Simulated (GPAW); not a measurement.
# Bands by layer and vacuum level of the (100) face of bcc Cs (6-atom slab)

How far below the vacuum do the levels of the (100) face of bcc Cs (6-atom slab) lie, and where along the normal do they sit? Spin–orbit coupling is left out of the bands unless a step names it.

Main program and level: GPAW 26.7.0; DFT, PBEsol, PAW datasets of GPAW, plane waves, scalar-relativistic.

### 1. Starting point

The cell holds 6 atoms: 6 Cs. Cell: a = 6.067 Å, b = 6.067 Å, c = 28.168 Å, α = 90.0°, β = 90.0°, γ = 90.0°. It derives from Cs. How the cell was made: stoichiometric; both faces alike. Regions: L1, 1 atom (1 Cs); L2, 1 atom (1 Cs); L3, 1 atom (1 Cs); rest, 3 atoms (3 Cs). Vacuum lies along c.

As a file:

```
Cs
1.0
     6.06700    0.00000    0.00000
     0.00000    6.06700    0.00000
     0.00000    0.00000   28.16750
Cs
6
Direct
  0.00000 0.00000 0.76924
  0.50000 0.50000 0.66154
  0.00000 0.00000 0.55385
  0.50000 0.50000 0.44615
  0.00000 0.00000 0.33846
  0.50000 0.50000 0.23076
```

### 2. Relaxing the atoms

The cut or typed positions aren't at rest, and spectra shift with geometry, so the relaxation comes first. 2 atoms are held to stand for the bulk.

run.py

```python
import json
import numpy as np
from ase import Atoms
from ase.parallel import paropen
from gpaw import GPAW, PW, FermiDirac, Mixer, MixerDif, setup_paths
from ase.constraints import FixAtoms
from ase.optimize import BFGS

setup_paths.insert(0, '.')
atoms = Atoms(['Cs', 'Cs', 'Cs', 'Cs', 'Cs', 'Cs'],
              cell=[[6.067, 0.0, 0.0], [0.0, 6.067, 0.0], [0.0, 0.0, 28.1675]],
              scaled_positions=[[1.0, 1.0, 0.769238], [0.5, 0.5, 0.661543], [1.0, 1.0, 0.553848], [0.5, 0.5, 0.446152], [1.0, 1.0, 0.338457], [0.5, 0.5, 0.230762]],
              pbc=(True, True, True))
params = dict(mode=PW(420),
              xc='PBEsol',
              kpts={'size': (6, 6, 1), 'gamma': True},
              occupations=FermiDirac(0.05),
              nbands=-8,
              maxiter=200,
              txt='gs.txt',
              mixer=Mixer(0.05, 8, 80))
atoms.set_constraint(FixAtoms([2, 3]))
atoms.calc = calc = GPAW(**params)
opt = BFGS(atoms, trajectory='relax.traj', logfile='relax.log')
done = opt.run(fmax=0.03, steps=45)
atoms.get_potential_energy()
ef = calc.get_fermi_level()
nk, ns = len(calc.get_ibz_k_points()), calc.get_number_of_spins()
out = dict(free=atoms.get_potential_energy(force_consistent=True), ef=ef, nel=calc.get_number_of_electrons(), cell=atoms.cell[:], frac=atoms.get_scaled_positions(wrap=False),
           eig=[[calc.get_eigenvalues(k, s) for k in range(nk)] for s in range(ns)], forces=atoms.get_forces(apply_constraint=False), done=bool(done))
out['v'] = calc.get_electrostatic_potential().mean(axis=(0, 1))
with paropen('out.json', 'w') as f:
    json.dump(out, f, default=lambda a: a.tolist())
```

Started as:

```bash
gpaw-setup -f PBEsol Cs > setup.log
OMP_NUM_THREADS=1 mpirun -n 4 gpaw python run.py > run.log
```

Numbers of over 12 decimals in the logs are rounded to 6 here.

The log of the run:

```text
__  _  _
 | _ |_)|_||  |
 |__||  | ||/\| - 26.7.0

units:  Angstrom and eV
cores:  4
OpenMP: True

Versions:

Paths:

Git-hashes:

OMP_NUM_THREADS: 1

Environment variables:
  GPAW_CPUPY:          False
  GPAW_DEBUG:          False
  GPAW_MPI_BACKEND:    cgpaw
  GPAW_MPI_OPTIONS:    None
  GPAW_NO_C_EXTENSION: False
  GPAW_NO_GPU_MPI:     False
  GPAW_TRACE:          False
  GPAW_USE_GPUS:       False

Input parameters:
  mode=PW(ecut=420.0),
  kpts=MonkhorstPack(size=(6, 6, 1), gamma=True),
  maxiter=200,
  mixer=Pulay(name='pulay', nmaxold=8, beta=0.05, weight=80, sigma=0.015, g_ss=None),
  nbands=-8,
  occupations=Occupations(name='fermi-dirac', width=0.05, fixmagmom=False),
  xc=XC(name='PBEsol')

Diagonalizing LCAO Hamiltonian
Converting LCAO to pw mode
     .--------------.
    /|              |
   / |              |
  /  |              |
 *   |              |
 |   |              |
 |   |              |
 |   |              |
 |   |              |
 |   |              |
 |   |              |
 |   |              |
 Cs  |              |
 |   |              |
 |   |     Cs       |
 |   |              |
 |   |              |
 |   |              |
 |   |              |
 |   |              |
 Cs  |              |
 |   |     Cs       |
 |   |              |
 |   |              |
 |   |              |
 |   |              |
 |   |              |
 Cs  |              |
 |   |              |
 |   |     Cs       |
 |   |              |
 |   |              |
 |   |              |
 |   |              |
 |   |              |
 |   .--------------.
 |  /              /
 | /              /
 |/              /
 *--------------*

Atoms  # Å, Bohr magnetons
|   | symbol |        x |        y |         z |    initial magnetic moments |
|---|--------|----------|----------|-----------|-----------------------------|
| 0 |     Cs | 6.067000 | 6.067000 | 21.667511 | ( 0.0000,  0.0000,  0.0000) |
| 1 |     Cs | 3.033500 | 3.033500 | 18.634012 | ( 0.0000,  0.0000,  0.0000) |
| 2 |     Cs | 6.067000 | 6.067000 | 15.600514 | ( 0.0000,  0.0000,  0.0000) |
| 3 |     Cs | 3.033500 | 3.033500 | 12.566986 | ( 0.0000,  0.0000,  0.0000) |
| 4 |     Cs | 6.067000 | 6.067000 |  9.533488 | ( 0.0000,  0.0000,  0.0000) |
| 5 |     Cs | 3.033500 | 3.033500 |  6.499989 | ( 0.0000,  0.0000,  0.0000) |

Unit cell  # Å
| periodic |        x |        y |         z |   lengths |    angles |
|----------|----------|----------|-----------|-----------|-----------|
|      yes | 6.067000 | 0.000000 |  0.000000 |  6.067000 | 90.000000 |
|      yes | 0.000000 | 6.067000 |  0.000000 |  6.067000 | 90.000000 |
|      yes | 0.000000 | 0.000000 | 28.167500 | 28.167500 | 90.000000 |

Number of symmetries: 8
Symmetry operations  # r_c * U_cc + t_c -> r_c
|   | kind |            matrix            |
|---|------|------------------------------|
| 0 |  E   |  1, 0, 0,  0, 1, 0,  0, 0, 1 |
| 1 |  σ   |  1, 0, 0,  0,-1, 0,  0, 0, 1 |
| 2 |  σ   |  0, 1, 0,  1, 0, 0,  0, 0, 1 |
| 3 |  C4  |  0, 1, 0, -1, 0, 0,  0, 0, 1 |
| 4 |  C4  |  0,-1, 0,  1, 0, 0,  0, 0, 1 |
| 5 |  σ   |  0,-1, 0, -1, 0, 0,  0, 0, 1 |
| 6 |  σ   | -1, 0, 0,  0, 1, 0,  0, 0, 1 |
| 7 |  C2  | -1, 0, 0,  0,-1, 0,  0, 0, 1 |

BZ-sampling:
  Number of BZ points: 36
  Number of IBZ points: 10

  Monkhorst-Pack size: [6, 6, 1]
  Monkhorst-Pack shift: [0.083333, 0.083333, 0.0]

K-points  # in reciprocal-cell coordinates
|   |                                coordinates |     weight |
|---|--------------------------------------------|------------|
| 0 | (  0.00000000,   0.00000000,   0.00000000) | 0.02777778 |
| 1 | (  0.16666667,   0.00000000,   0.00000000) | 0.11111111 |
| 2 | (  0.16666667,   0.16666667,   0.00000000) | 0.11111111 |
| 3 | (  0.33333333,   0.00000000,   0.00000000) | 0.11111111 |
| 4 | (  0.33333333,   0.16666667,   0.00000000) | 0.22222222 |
| 5 | (  0.33333333,   0.33333333,   0.00000000) | 0.11111111 |
| 6 | (  0.50000000,   0.00000000,   0.00000000) | 0.05555556 |
| 7 | (  0.50000000,   0.16666667,   0.00000000) | 0.11111111 |
| 8 | (  0.50000000,   0.33333333,   0.00000000) | 0.11111111 |
| 9 | (  0.50000000,   0.50000000,   0.00000000) | 0.02777778 |

Plane wave coefficients: 20312
Cutoff: 420.0 eV

Spin-components: 1 (collinear spins)
Bands:           35
Projectors:      30
Spin-degeneracy: 2
Datatype:        complex128

  Storage: CPU
  Wave functions: 113_450_400 bytes (28_362_600 per core)
  Projectors: 64_828_800 bytes (16_207_200 per core)

Parallelization:
  kpt:    2
  domain: 2
  band:   1

Density:
  Valence electrons: 54.0
  Components: 1
  Grid points: [ 30  30 135]
  Charge: 0.0  # |e|

Potential:
  Grid points: [ 30  30 135]

species:
  Cs:
    name:    Caesium
    Z:       55.0
    valence: 9
    core:    46
    charge:  0.0  # [|e|]
    compensation charges:
      type: gauss
      rc: 0.33  # [Å]
      lmax: 2
    cutoffs:
      filter: 2.06  # [Å]
      core: 2.51  # [Å]
    projectors
    | kind |    occ | energy [eV] | rcut [Å] |
    |------|--------|-------------|----------|
    |   5s |  2.000 |     -26.762 |    1.164 |
    |   6s |  1.000 |      -2.083 |    1.164 |
    |   5p |  6.000 |     -13.550 |    1.058 |
    |    p |        |      13.661 |    1.058 |
    |    d |        |       0.000 |    1.058 |

    Using partial waves for Cs as LCAO basis

Reference energy: -1270290.416714  # eV

eigensolver:
  PPCG
  Converge bands: occupied
  niter=2

density mixing:
  Pulay-Mixer
  Linear mixing parameters: 0.05
  Old densities: 8
  Fourier metric: weight=80, sigma=0.015

occupation numbers:
  Fermi-Dirac:
    width: 0.0500  # eV

poisson solver:
  ecut: 3360.0  # eV

xc functional:
  name: PBEsol with 2 nearest neighbor stencil

Initialization done in: 1.996 s

convergence criteria:
- Maximum [total energy] change in last 3 cyles: 0.0005 eV / valence electron
- Maximum integral of absolute [dens]ity change: 0.0001 electrons / valence electron
- Maximum integral of absolute [eigenst]ate change: 4e-08 eV^2 / valence electron
maximum number of iterations: 200

SCF iterations
|iter     |     time |      energy | eigst |  dens |
|---------|----------|-------------|-------|-------|
|iter:   1|       0s |   -7.254170 | -0.18 |       |
|iter:   2|       2s |   -7.068557 | -1.93 | -1.02 |
|iter:   3|       3s |   -6.235551 | -2.53 | -1.07 |
|iter:   4|       5s |   -5.110602 | -1.61 | -1.19 |
|iter:   5|       6s |   -5.110081 | -3.14 | -1.59 |
|iter:   6|       8s |   -5.106478c| -3.74 | -1.63 |
|iter:   7|       9s |   -5.098411c| -4.25 | -1.79 |
|iter:   8|      11s |   -5.095093c| -4.22 | -1.93 |
|iter:   9|      12s |   -5.094734c| -4.15 | -2.18 |
|iter:  10|      14s |   -5.094752c| -5.23 | -2.71 |
|iter:  11|      15s |   -5.095030c| -5.58 | -2.76 |
|iter:  12|      17s |   -5.095034c| -6.49 | -3.03 |
|iter:  13|      18s |   -5.095024c| -6.21 | -3.14 |
|iter:  14|      20s |   -5.095046c| -7.22 | -3.60 |
|iter:  15|      21s |   -5.095047c| -7.63c| -3.75 |
|iter:  16|      22s |   -5.095041c| -7.78c| -3.88 |
|iter:  17|      23s |   -5.095041c| -7.58c| -3.93 |
|iter:  18|      24s |   -5.095043c| -8.30c| -4.40c|

Converged in 18 steps
SCF loop duration: 25.502 s (1.417 s/step)
Energy contributions relative to reference atoms: (reference = -1270290.416714)

Energy contributions:
  Kinetic:           2.420142
  Coulomb:          -1.300137
  Zero:             -0.244455
  External:          0.000000
  Xc:               -5.939993
  Entropy:          -0.061197
  Spinorbit:         0.000000
  ----------------------------
  Free energy:      -5.125641
  Extrapolated:     -5.095043

dipole moment: (-102.598522, -102.598522, -0.000124)  # |e|*Ang

Fermi level: 0.633
Eigenvalues  # (at kpt = [0.000, 0.000, 0.000])
| band index |      eig [eV] | occ [0-2] |
|------------|---------------|-----------|
|          0 |       -23.494 |     2.000 |
|        ... |               |           |
|         20 |        -9.937 |     2.000 |
|         21 |        -9.926 |     2.000 |
|         22 |        -9.918 |     2.000 |
|         23 |        -9.918 |     2.000 |
|         24 |        -0.970 |     2.000 |
|         25 |        -0.675 |     2.000 |
|         26 |        -0.205 |     2.000 |
|         27 |         0.367 |     1.990 |
|         28 |         0.879 |     0.014 |
|         29 |         1.214 |     0.000 |
|         30 |         1.341 |     0.000 |
|         31 |         1.542 |     0.000 |
|         32 |         1.732 |     0.000 |
|         33 |         1.896 |     0.000 |
|         34 |         1.900 |     0.000 |

No gap
No difference between direct/indirect transitions

Forces  # eV/Ang
|       x |       y |        z |
|---------|---------|----------|
| 0.00000 | 0.00000 | -0.00293 |  # Cs   0
| 0.00000 | 0.00000 | -0.01988 |  # Cs   1
| 0.00000 | 0.00000 |  0.00942 |  # Cs   2
| 0.00000 | 0.00000 | -0.00907 |  # Cs   3
| 0.00000 | 0.00000 |  0.01913 |  # Cs   4
| 0.00000 | 0.00000 |  0.00380 |  # Cs   5

Force computation time: 0.181  # s
```

Elapsed: 30 s, on 4 MPI ranks of AMD EPYC 9R45, shared host.

No atom moved by 0.005 Å in the relaxation.

Numbers from this step:

```
free energy               : -5.126 eV
Fermi energy              : 0.6325 eV
work function, upper face : 2.000 eV
work function, lower face : 2.000 eV
```

[end of part 1 of 3]

[Logs are printed without paths, hosts, clocks, repeated set-up lines and the standing remarks that a program may print on its own settings, such as how far it seeks lower states.]

[Hosts, paths, dates, database ids (printed as entryN), source tags and the programs' standing remarks are cut or masked in the printed files.]

[Maps of the electrostatic potential energy from the unnamed code leave out the sawtooth potential of an applied field or a dipole correction, so their vacuum need not be flat; work functions include it.]
